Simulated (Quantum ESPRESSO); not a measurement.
# TePb (Fm-3m): thermal conductivity from displaced supercells, part 4 of 5

Wanted: κ(T) of TePb with its sensitivity to mesh, solver and scattering.

Measurements to reproduce:
- thermal conductivity 2.4 W/m/K near room temperature (given in “Ultralow thermal conductivity from transverse acoustic phonon suppression in distorted crystalline \alpha-MgAgSb”, 2020, arxiv:2001.07070)
- thermal conductivity 2.4 W/m/K near room temperature (given in “Ultralow thermal conductivity from transverse acoustic phonon suppression in distorted crystalline α-MgAgSb”, 2020, pmc:7029039)

Quantum ESPRESSO 7.5; DFT PBE, scalar-relativistic, plane waves, GBRV ultrasoft pseudopotentials.

So far. Step 3 (Relaxation): After the last step pw.x solved the final cell once more on a basis chosen for it, which moves the energy without moving the atoms. Step 4 (Self-consistent run): On a basis chosen for the relaxed cell the pressure is -0.008 GPa, small enough for phonons. The relaxed cell has a = 6.563 Å (conventional setting).

## Step 5: Born charges and dielectric tensor

In a polar crystal the Born charges and ε∞ give the long-range dipole term that a finite supercell misses. They are those of this k-mesh and were not tested on a denser one; where the gap is small they converge slowly, and the LO modes with them.

ph.in reads:

```
phonons
 &inputph
    prefix='x',
    outdir='./tmp',
    fildyn='x.dyn',
    tr2_ph=1.0d-18,
    epsil=.true.,
 /
0.000000000 0.000000000 0.000000000
```

scf.in reads:

```
 &control
    calculation='scf',
    prefix='x',
    outdir='./tmp',
    pseudo_dir='./pseudo',
    tprnfor=.true.,
    tstress=.true.,
 /
 &system
    ibrav=0,
    nat=2,
    ntyp=2,
    ecutwfc=40.0,
    ecutrho=240.0,
    occupations='fixed',
    nbnd=12,
 /
 &electrons
    conv_thr=1.0d-12,
    mixing_beta=0.7,
    electron_maxstep=100,
 /
ATOMIC_SPECIES
 Te    127.6000  Te.upf
 Pb    207.2000  Pb.upf
CELL_PARAMETERS angstrom
     0.000000000    3.281530339    3.281530339
     3.281530339    0.000000000    3.281530339
     3.281530339    3.281530339    0.000000000
ATOMIC_POSITIONS crystal
 Te     0.500000000   0.500000000   0.500000000
 Pb     0.000000000   0.000000000   0.000000000
K_POINTS automatic
 8 8 8 0 0 0
```

On the command line:

```bash
OMP_NUM_THREADS=1 mpirun -n 8 ph.x -nk 8 -in ph.in > ph.out
```

The program printed:

```text
[banner, memory and clock lines left out]
Program PHONON v.7.5

     ./tmp/x.save/

     IMPORTANT: XC functional enforced from input :
     Exchange-correlation= PBE
                           (   1   4   3   4   0   0   0)
     Any further DFT definition will be discarded
     Please, verify this is what you really want

     G-vector sticks info

     Check: negative core charge=   -0.000002

     negative rho (up, down):  1.605E-02 0.000E+00
     Reading collected, re-writing distributed wavefunctions in ./tmp/

     Number and degeneracy of irreps per q-point
       N         xq(1)         xq(2)         xq(3)   N irreps
       1   0.000000000   0.000000000   0.000000000       2
        3   3

     Calculation of q =    0.0000000   0.0000000   0.0000000

     phonons

     bravais-lattice index     =            0
     lattice parameter (alat)  =       8.7698  a.u.
     unit-cell volume          =     476.9313 (a.u.)^3
     number of atoms/cell      =            2
     number of atomic types    =            2
     kinetic-energy cut-off    =      40.0000  Ry
     charge density cut-off    =     240.0000  Ry
     convergence threshold     =      1.0E-18
     beta                      =       0.7000
     number of iterations used =            4
     Exchange-correlation= PBE
                           (   1   4   3   4   0   0   0)

     celldm(1)=    8.76981  celldm(2)=    0.00000  celldm(3)=    0.00000
     celldm(4)=    0.00000  celldm(5)=    0.00000  celldm(6)=    0.00000

     crystal axes: (cart. coord. in units of alat)
               a(1) = (  0.0000  0.7071  0.7071 )
               a(2) = (  0.7071  0.0000  0.7071 )
               a(3) = (  0.7071  0.7071  0.0000 )

     reciprocal axes: (cart. coord. in units 2 pi/alat)
               b(1) = ( -0.7071  0.7071  0.7071 )
               b(2) = (  0.7071 -0.7071  0.7071 )
               b(3) = (  0.7071  0.7071 -0.7071 )

     Atoms inside the unit cell:

     Cartesian axes

     site n.  atom      mass           positions (alat units)
        1  Te    127.6000   tau(    1) = (    0.70711    0.70711    0.70711  )
        2  Pb    207.2000   tau(    2) = (    0.00000    0.00000    0.00000  )

     Computing dynamical matrix for
                    q = (   0.0000000   0.0000000   0.0000000 )

     49 Sym.Ops. (with q -> -q+G )

     G cutoff =  467.5543  (  29939 G-vectors)     FFT grid: ( 45, 45, 45)
     G cutoff =  311.7029  (  16361 G-vectors)  smooth grid: ( 36, 36, 36)
     number of k points=    29
                       cart. coord. in units 2pi/alat
        k(    1) = (   0.0000000   0.0000000   0.0000000), wk =   0.0039062
        k(    2) = (   0.0883883   0.0883883  -0.0883883), wk =   0.0312500
        k(    3) = (   0.1767767   0.1767767  -0.1767767), wk =   0.0312500
        k(    4) = (   0.2651650   0.2651650  -0.2651650), wk =   0.0312500
        k(    5) = (  -0.3535534  -0.3535534   0.3535534), wk =   0.0156250
        k(    6) = (   0.1767767   0.0000000   0.0000000), wk =   0.0234375
        k(    7) = (   0.2651650   0.0883883  -0.0883883), wk =   0.0937500
        k(    8) = (   0.3535534   0.1767767  -0.1767767), wk =   0.0937500
        k(    9) = (  -0.2651650  -0.4419417   0.4419417), wk =   0.0937500
        k(   10) = (  -0.1767767  -0.3535534   0.3535534), wk =   0.0937500
        k(   11) = (  -0.0883883  -0.2651650   0.2651650), wk =   0.0937500
        k(   12) = (   0.0000000  -0.1767767   0.1767767), wk =   0.0468750
        k(   13) = (   0.3535534   0.0000000   0.0000000), wk =   0.0234375
        k(   14) = (   0.4419417   0.0883883  -0.0883883), wk =   0.0937500
        k(   15) = (  -0.1767767  -0.5303301   0.5303301), wk =   0.0937500
        k(   16) = (  -0.0883883  -0.4419417   0.4419417), wk =   0.0937500
[...]
k(   22) = (   0.3535534   0.1767767   0.0000000), wk =   0.0937500
        k(   23) = (  -0.2651650  -0.4419417   0.6187184), wk =   0.1875000
        k(   24) = (  -0.1767767  -0.3535534   0.5303301), wk =   0.0937500
        k(   25) = (  -0.1767767  -0.5303301   0.7071068), wk =   0.0937500
        k(   26) = (  -0.0883883  -0.4419417   0.6187184), wk =   0.1875000
        k(   27) = (   0.0000000  -0.3535534   0.5303301), wk =   0.0937500
        k(   28) = (  -0.7071068   0.1767767  -0.0000000), wk =   0.0468750
        k(   29) = (  -0.7071068   0.3535534   0.0000000), wk =   0.0234375

     PseudoPot. # 1 for Te read from file:
     ./pseudo/Te.upf
     Pseudo is Ultrasoft + core correction, Zval =  6.0
     Using radial grid of  891 points,  5 beta functions with:
                l(1) =   0
                l(2) =   0
                l(3) =   1
                l(4) =   1
                l(5) =   2
     Q(r) pseudized with  6 coefficients,  rinner =    1.800   1.800   1.800
                                                       1.800   1.800

     PseudoPot. # 2 for Pb read from file:
     ./pseudo/Pb.upf
     Pseudo is Ultrasoft + core correction, Zval = 14.0
     Using radial grid of  899 points,  6 beta functions with:
                l(1) =   0
                l(2) =   0
                l(3) =   1
                l(4) =   1
                l(5) =   2
                l(6) =   2
     Q(r) pseudized with  6 coefficients,  rinner =    1.000   1.000   1.000
                                                       1.000   1.000

     Mode symmetry, O_h (m-3m)  point group:

     Electric field:
     Dielectric constant
     Born effective charges as d Force / d E

     Atomic displacements:
     There are    2 irreducible representations

     Representation     1      3 modes -  To be done

     Representation     2      3 modes -  To be done

     Alpha used in Ewald sum =   2.3000

     negative rho (up, down):  1.605E-02 0.000E+00

     Electric Fields Calculation

      thresh= 1.000E-02 alpha_mix =  0.700 |ddv_scf|^2 =  3.245E-07

      thresh= 5.696E-05 alpha_mix =  0.700 |ddv_scf|^2 =  3.211E-08

      thresh= 1.792E-05 alpha_mix =  0.700 |ddv_scf|^2 =  3.888E-09

      thresh= 6.236E-06 alpha_mix =  0.700 |ddv_scf|^2 =  5.087E-10

      thresh= 2.255E-06 alpha_mix =  0.700 |ddv_scf|^2 =  1.587E-12

      thresh= 1.260E-07 alpha_mix =  0.700 |ddv_scf|^2 =  8.675E-15

      thresh= 9.314E-09 alpha_mix =  0.700 |ddv_scf|^2 =  6.264E-16

      thresh= 2.503E-09 alpha_mix =  0.700 |ddv_scf|^2 =  5.413E-18

      thresh= 2.327E-10 alpha_mix =  0.700 |ddv_scf|^2 =  6.271E-20

     End of electric fields calculation

          Dielectric constant in cartesian axis

          (      27.484077371      -0.000000000      -0.000000000 )
          (       0.000000000      27.484077371      -0.000000000 )
          (      -0.000000000       0.000000000      27.484077371 )

          Effective charges (d Force / dE) in cartesian axis without acoustic sum rule applied (asr)

           atom    1  Te    Mean Z*:       -5.74510
      Ex  (       -5.74510        0.00000        0.00000 )
      Ey  (        0.00000       -5.74510        0.00000 )
      Ez  (       -0.00000        0.00000       -5.74510 )
           atom    2  Pb    Mean Z*:        5.72020
      Ex  (        5.72020       -0.00000       -0.00000 )
      Ey  (       -0.00000        5.72020       -0.00000 )
      Ez  (       -0.00000       -0.00000        5.72020 )

          Effective charges Sum: Mean:       -0.02490
             -0.02490       -0.00000       -0.00000
             -0.00000       -0.02490        0.00000
             -0.00000        0.00000       -0.02490

          Effective charges (d Force / dE) in cartesian axis with asr applied:
           atom    1  Te    Mean Z*:       -5.73265
      E*x (       -5.73265        0.00000        0.00000 )
      E*y (        0.00000       -5.73265        0.00000 )
      E*z (        0.00000        0.00000       -5.73265 )
           atom    2  Pb    Mean Z*:        5.73265
      E*x (        5.73265       -0.00000       -0.00000 )
      E*y (       -0.00000        5.73265       -0.00000 )
      E*z (       -0.00000       -0.00000        5.73265 )

     Representation #   1 modes #   1   2   3

     Self-consistent Calculation

      thresh= 1.000E-02 alpha_mix =  0.700 |ddv_scf|^2 =  1.466E-06

      thresh= 1.211E-04 alpha_mix =  0.700 |ddv_scf|^2 =  5.354E-07

      thresh= 7.317E-05 alpha_mix =  0.700 |ddv_scf|^2 =  4.329E-10

      thresh= 2.081E-06 alpha_mix =  0.700 |ddv_scf|^2 =  2.674E-11

      thresh= 5.171E-07 alpha_mix =  0.700 |ddv_scf|^2 =  2.063E-12

      thresh= 1.436E-07 alpha_mix =  0.700 |ddv_scf|^2 =  1.497E-14

      thresh= 1.223E-08 alpha_mix =  0.700 |ddv_scf|^2 =  9.360E-16

[...]
End of self-consistent calculation

     Convergence has been achieved

     Representation #   2 modes #   4   5   6

     Self-consistent Calculation

[...]
thresh= 1.679E-05 alpha_mix =  0.700 |ddv_scf|^2 =  4.517E-09

      thresh= 6.721E-06 alpha_mix =  0.700 |ddv_scf|^2 =  2.660E-10

      thresh= 1.631E-06 alpha_mix =  0.700 |ddv_scf|^2 =  1.057E-11

      thresh= 3.252E-07 alpha_mix =  0.700 |ddv_scf|^2 =  1.581E-13

      thresh= 3.977E-08 alpha_mix =  0.700 |ddv_scf|^2 =  3.693E-15

      thresh= 6.077E-09 alpha_mix =  0.700 |ddv_scf|^2 =  8.811E-17

      thresh= 9.387E-10 alpha_mix =  0.700 |ddv_scf|^2 =  1.442E-18

      thresh= 1.201E-10 alpha_mix =  0.700 |ddv_scf|^2 =  6.325E-20

     End of self-consistent calculation

     Convergence has been achieved

     Number of q in the star =    1
     List of q in the star:
          1   0.000000000   0.000000000   0.000000000

          Dielectric constant in cartesian axis

          (      27.484077371      -0.000000000      -0.000000000 )
          (       0.000000000      27.484077371      -0.000000000 )
          (      -0.000000000       0.000000000      27.484077371 )

          Effective charges (d Force / dE) in cartesian axis without acoustic sum rule applied (asr)

           atom    1  Te    Mean Z*:       -5.74510
      Ex  (       -5.74510        0.00000        0.00000 )
      Ey  (        0.00000       -5.74510        0.00000 )
      Ez  (       -0.00000        0.00000       -5.74510 )
           atom    2  Pb    Mean Z*:        5.72020
      Ex  (        5.72020       -0.00000       -0.00000 )
      Ey  (       -0.00000        5.72020       -0.00000 )
      Ez  (       -0.00000       -0.00000        5.72020 )

          Effective charges Sum: Mean:       -0.02490
             -0.02490       -0.00000       -0.00000
             -0.00000       -0.02490        0.00000
             -0.00000        0.00000       -0.02490

          Effective charges (d Force / dE) in cartesian axis with asr applied:
           atom    1  Te    Mean Z*:       -5.73265
      E*x (       -5.73265        0.00000        0.00000 )
      E*y (        0.00000       -5.73265        0.00000 )
      E*z (        0.00000        0.00000       -5.73265 )
           atom    2  Pb    Mean Z*:        5.73265
      E*x (        5.73265       -0.00000       -0.00000 )
      E*y (       -0.00000        5.73265       -0.00000 )
      E*z (       -0.00000       -0.00000        5.73265 )

     Diagonalizing the dynamical matrix

     q = (    0.000000000   0.000000000   0.000000000 )

 **************************************************************************
     freq (    1) =       0.017003 [THz] =       0.567147 [cm-1]
     freq (    2) =       0.017003 [THz] =       0.567147 [cm-1]
     freq (    3) =       0.017003 [THz] =       0.567147 [cm-1]
     freq (    4) =       0.599912 [THz] =      20.010904 [cm-1]
     freq (    5) =       0.599912 [THz] =      20.010904 [cm-1]
     freq (    6) =       0.599912 [THz] =      20.010904 [cm-1]
 **************************************************************************

     Mode symmetry, O_h (m-3m)  point group:

     freq (   1-   3) =          0.6  [cm-1]   --> T_1u G_15  G_4- I
     freq (   4-   6) =         20.0  [cm-1]   --> T_1u G_15  G_4- I
```

Elapsed: 95 s, on 8 MPI ranks of Arm Neoverse V1, shared host.

Numbers from this step:

```yaml
gamma_frequencies: 0.57, 0.57, 0.57, 20.01, 20.01, 20.01 cm⁻¹ (negative: imaginary)
gamma_symmetry: T_1u G_15 G_4- I, T_1u G_15 G_4- I, T_1u G_15 G_4- I, T_1u G_15 G_4- I, T_1u G_15 G_4- I, T_1u G_15 G_4- I
```

ε∞:

```
27.48  0.00  0.00
 0.00 27.48  0.00
 0.00  0.00 27.48
```

Born charge (rows field, columns displacement), before the sum rule (e), principal values of the symmetric part by kind of site:

```csv
atom,atoms with these values,low,middle,high,mean
Te1,1,-5.75,-5.75,-5.75,-5.75
Pb2,1,5.72,5.72,5.72,5.72
```

In full for Pb2:

```
5.72 0.00 0.00
0.00 5.72 0.00
0.00 0.00 5.72
```

The Born charges sum to zero within 0.025 e; the rest is removed before use. Acoustic frequencies in this log differ from zero by the error of the sum rule, which ph.x does not impose.

[end of part 4 of 5]

[Logs are printed without paths, hosts, clocks, repeated set-up lines and the standing remarks that a program may print on its own settings, such as how far it seeks lower states.]

[Hosts, paths, dates, database ids (printed as entryN), source tags and the programs' standing remarks are cut or masked in the printed files.]

[A step with changed settings may run another functional than the one named; its input shows which.]

[Of the runs on displaced cells, only some may be shown.]
